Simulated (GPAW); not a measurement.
## MgS (Niningerite): plasmons and their dispersion

Wanted: the plasmon energy of MgS (Niningerite) and how it moves with q.

Program: GPAW 26.7.0. Level of theory: DFT, LDA, plane-wave PAW (GPAW data sets), scalar-relativistic, RPA, finite momentum transfer. Results are calculated unless marked as measured.

This is a report of a sequence of runs, with most program output left out.

## Step 1: The starting structure

The structure is cubic, space group Fm-3m (No. 225). Conventional cell: a = 5.203 Å, b = 5.203 Å, c = 5.203 Å, α = 90.00°, β = 90.00°, γ = 90.00°. Nearest to S lie 6 Mg at 2.60 Å. Mg has 6 S at 2.60 Å nearest. Farther neighbours and most contacts between anions are not listed.

## Step 2: Ground state

First the ground state: is it a metal or has it a gap?

This step: DFT, LDA, plane-wave PAW (GPAW data sets), scalar-relativistic, ground state (GPAW 26.7.0).

gs.py reads:

```python
from ase import Atoms
from ase.dft.bandgap import bandgap
from gpaw import GPAW, PW, FermiDirac

atoms = Atoms(['S', 'Mg'],
              cell=[[0.000000000000, 2.601650000000, 2.601650000000],
                    [2.601650000000, 0.000000000000, 2.601650000000],
                    [2.601650000000, 2.601650000000, 0.000000000000]],
              scaled_positions=[[0.500000000000, 0.500000000000, 0.500000000000],
                                [0.000000000000, 0.000000000000, 0.000000000000]],
              pbc=[True, True, True])
atoms.calc = GPAW(mode=PW(400), xc='LDA', kpts={'size': (7, 7, 7), 'gamma': True},
                  occupations=FermiDirac(0.05), maxiter=150, txt='gs.txt')
print('energy (eV)', atoms.get_potential_energy())
print('Fermi level (eV)', atoms.calc.get_fermi_level())
print('valence electrons', atoms.calc.get_number_of_electrons())
print('gap (eV)', bandgap(atoms.calc, output=None)[0])
print('direct gap (eV)', bandgap(atoms.calc, direct=True, output=None)[0])
atoms.calc.write('gs.gpw')
```

Run with:

```console
$ OMP_NUM_THREADS=1 python gs.py
```

The job ended after 4.8 s (1 thread of Arm Neoverse V1, shared host; peak memory 0.12 GiB).

Numbers from this step:

```
energy                 : -9.537 eV
Fermi energy           : 5.624 eV
gap on the k-mesh      : 2.781 eV
direct gap on the mesh : 3.487 eV
electrons              : 16
```

There is a gap, 2.78 eV on this mesh (points off the mesh can give less).

## Step 3: Bands for the response

The response needs many more empty bands than the density does.

This step: DFT, LDA, plane-wave PAW (GPAW data sets), scalar-relativistic, bands at fixed density (GPAW 26.7.0).

nscf.py reads:

```python
from ase.dft.bandgap import bandgap
from gpaw import GPAW, FermiDirac

calc = GPAW('gs.gpw').fixed_density(kpts={'size': (13, 13, 13), 'gamma': True}, nbands=34, convergence={'bands': 28},
                                    occupations=FermiDirac(0.001), txt='nscf.txt')
print('gap (eV)', bandgap(calc, output=None)[0])
print('direct gap (eV)', bandgap(calc, direct=True, output=None)[0])
print('top band over the Fermi level (eV)', min(calc.get_eigenvalues(kpt=k)[27] for k in range(len(calc.get_ibz_k_points()))) - calc.get_fermi_level())
calc.write('full.gpw', mode='all')
```

Run with:

```console
$ OMP_NUM_THREADS=1 python nscf.py
```

The job ended after 39 s (1 thread; peak memory 0.17 GiB).

Read-outs, printed or worked out from the files:

| Property | Result |
| --- | --- |
| gap on the k-mesh | 2.628 eV |

## Step 4: Loss at finite momentum

At finite momentum transfer the loss function −Im 1/ε shows plasmons and single-particle transitions.

This step: DFT, LDA, plane-wave PAW (GPAW data sets), scalar-relativistic, RPA, finite momentum transfer (GPAW 26.7.0).

eels.py reads:

```python
import numpy as np
from gpaw.response.df import DielectricFunction

df = DielectricFunction('full.gpw', frequencies={'type': 'nonlinear', 'domega0': 0.03, 'omega2': 8},
                        ecut=80,
                        eta=0.1,
                        nbands=28,
                        txt='df.txt')
for i, q_c in enumerate([[0.0000000000, 0.0000000000, 0.0769230769], [0.0000000000, 0.0000000000, 0.1538461538], [0.0000000000, 0.0000000000, 0.3076923077], [0.0000000000, 0.0000000000, 0.4615384615], [0.0000000000, 0.0000000000, 0.7692307692], [0.0000000000, 0.0000000000, 1.0000000000]]):
    df.get_eels_spectrum(xc='RPA', q_c=np.array(q_c), filename=f'eels_{i}.csv')
```

Run with:

```console
$ OMP_NUM_THREADS=1 python eels.py
```

Elapsed: 75 s, on 1 thread; peak memory 0.31 GiB.

Numbers from this step:

* centre of weight of the strongest loss peak in the window: 17.70 eV

The loss function −Im 1/ε(q,E) has structure finer than the step of the table below, so its rows give means over 1 eV, whole bins alone (the curve runs from 0 to 28.2 eV). Peaks (eV: height): q = 0.16 Å⁻¹ 17.3: 3.26; q = 0.32 Å⁻¹ 17.6: 2.56; q = 0.64 Å⁻¹ 20.7: 1.92; q = 0.97 Å⁻¹ 21.3: 1.72, 23.4: 1.73; q = 1.61 Å⁻¹ 24.3: 1.05, 26.3: 1.04, 27.5: 1.13.

The momentum lies along (0.58, 0.58, -0.58); shown as far as the bands summed reach, 28 eV. The loss function −Im 1/ε(q,E) by energy loss; means over each step:

```
energy loss (eV)  q = 0.16 Å⁻¹  q = 0.32 Å⁻¹  q = 0.64 Å⁻¹  q = 0.97 Å⁻¹  q = 1.61 Å⁻¹
               1        7.4e-4        6.9e-4        5.4e-4        4.2e-4        2.9e-4
               2       0.00161       0.00147       0.00115        8.8e-4        6.2e-4
               3       0.00291       0.00253       0.00191       0.00149       0.00104
               4        0.0113       0.00659       0.00425       0.00322       0.00199
               5        0.0356        0.0288        0.0127       0.00807       0.00722
               6        0.0761        0.0724        0.0364        0.0179        0.0229
               7         0.150         0.117        0.0677        0.0343        0.0479
               8         0.161         0.149         0.103        0.0653        0.0941
               9         0.201         0.185         0.146         0.122         0.141
              10         0.268         0.273         0.210         0.162         0.159
              11         0.334         0.302         0.280         0.232         0.195
              12         0.397         0.395         0.350         0.355         0.204
              13         0.482         0.477         0.461         0.417         0.224
              14         0.646         0.643         0.602         0.526         0.231
              15          1.08          1.07          1.06         0.715         0.225
              16          1.84          1.71          1.29         0.746         0.266
              17          2.74          2.37          1.39         0.771         0.338
              18          2.54          2.27          1.51         0.957         0.351
              19          2.16          2.14          1.71          1.14         0.410
              20          1.70          1.83          1.82          1.24         0.449
              21          1.51          1.59          1.76          1.50         0.595
              22         0.955          1.05          1.43          1.53         0.687
              23         0.876         0.954          1.36          1.48         0.851
              24         0.662         0.776          1.14          1.55         0.981
              25         0.569         0.626         0.866          1.33         0.931
              26         0.491         0.515         0.657          1.01          1.00
              27         0.416         0.449         0.514         0.646         0.960
```

## Step 5: Loss with ALDA

The adiabatic LDA kernel adds short-range exchange and correlation to the response; in crystals it binds no excitons.

This step: DFT, LDA, plane-wave PAW (GPAW data sets), scalar-relativistic, linear-response TDDFT with the ALDA kernel, finite momentum transfer (GPAW 26.7.0).

eels.py reads:

```python
import numpy as np
from gpaw.response.df import DielectricFunction

df = DielectricFunction('full.gpw', frequencies={'type': 'nonlinear', 'domega0': 0.03, 'omega2': 8},
                        ecut=80,
                        eta=0.1,
                        nbands=28,
                        txt='df.txt')
for i, q_c in enumerate([[0.0000000000, 0.0000000000, 0.2307692308], [0.0000000000, 0.0000000000, 0.4615384615]]):
    df.get_eels_spectrum(xc='ALDA', q_c=np.array(q_c), filename=f'eels_{i}.csv')
```

Run with:

```console
$ OMP_NUM_THREADS=1 python eels.py
```

Run time: 31 s. Hardware: 1 thread; peak memory 0.51 GiB.

Numbers from this step:

```
centre of weight of the strongest loss peak in the window : 18.65 eV
```

The loss function −Im 1/ε(q,E) has structure finer than the step of the table below, so its rows give means over 1 eV, whole bins alone (the curve runs from 0 to 28.2 eV). Peaks (eV: height): q = 0.48 Å⁻¹ 19.1: 2.34; q = 0.97 Å⁻¹ 21.3: 1.91, 23.3: 1.82.

The momentum lies along (0.58, 0.58, -0.58); shown as far as the bands summed reach, 28 eV. Loss function −Im 1/ε(q,E) against energy loss; means over each step:

```
energy loss (eV)  q = 0.48 Å⁻¹  q = 0.97 Å⁻¹
               1        6.4e-4        4.7e-4
               2       0.00135        9.8e-4
               3       0.00228       0.00166
               4       0.00488       0.00353
               5        0.0197       0.00892
               6        0.0571        0.0203
               7        0.0973        0.0393
               8         0.125        0.0761
               9         0.171         0.147
              10         0.245         0.196
              11         0.288         0.277
              12         0.366         0.419
              13         0.479         0.482
              14         0.685         0.615
              15          1.10         0.809
              16          1.68         0.827
              17          1.98         0.854
              18          2.06          1.11
              19          2.23          1.32
              20          2.12          1.43
              21          1.76          1.71
              22          1.21          1.60
              23          1.13          1.58
              24         0.857          1.47
              25         0.638          1.18
              26         0.502         0.834
              27         0.382         0.517
```

## Step 6: Results

| Property | Result |
| --- | --- |
| centre of weight of the strongest loss peak in the window (loss at finite momentum, q = 0.16 per Å) | 17.7 eV |
| centre of weight of the strongest loss peak in the window (loss with ALDA, q = 0.48 per Å) | 18.7 eV |

At q = 0.16 Å⁻¹ the loss function has distinct maxima near 17.3 eV. Loss at finite momentum: the centre of weight of the main loss peak, taken over the points above half height, moves from 17.7 eV at q = 0.16 Å⁻¹ to 19.8 eV at 0.64 Å⁻¹. Heights and fine structure depend on the k-mesh and the broadening typed. The window ends at 28 eV, and stronger loss can lie above it. Excitons are missing, and the LDA gap sets the onset of loss too low as a rule.

[Machine, clock and banner lines and Python warnings are left out of the logs.]

[Logs are printed without paths, hosts, clocks, repeated set-up lines and the standing remarks that a program may print on its own settings, such as how far it seeks lower states.]

[Hosts, paths, dates, database ids (printed as entryN), source tags and the programs' standing remarks are cut or masked in the printed files.]
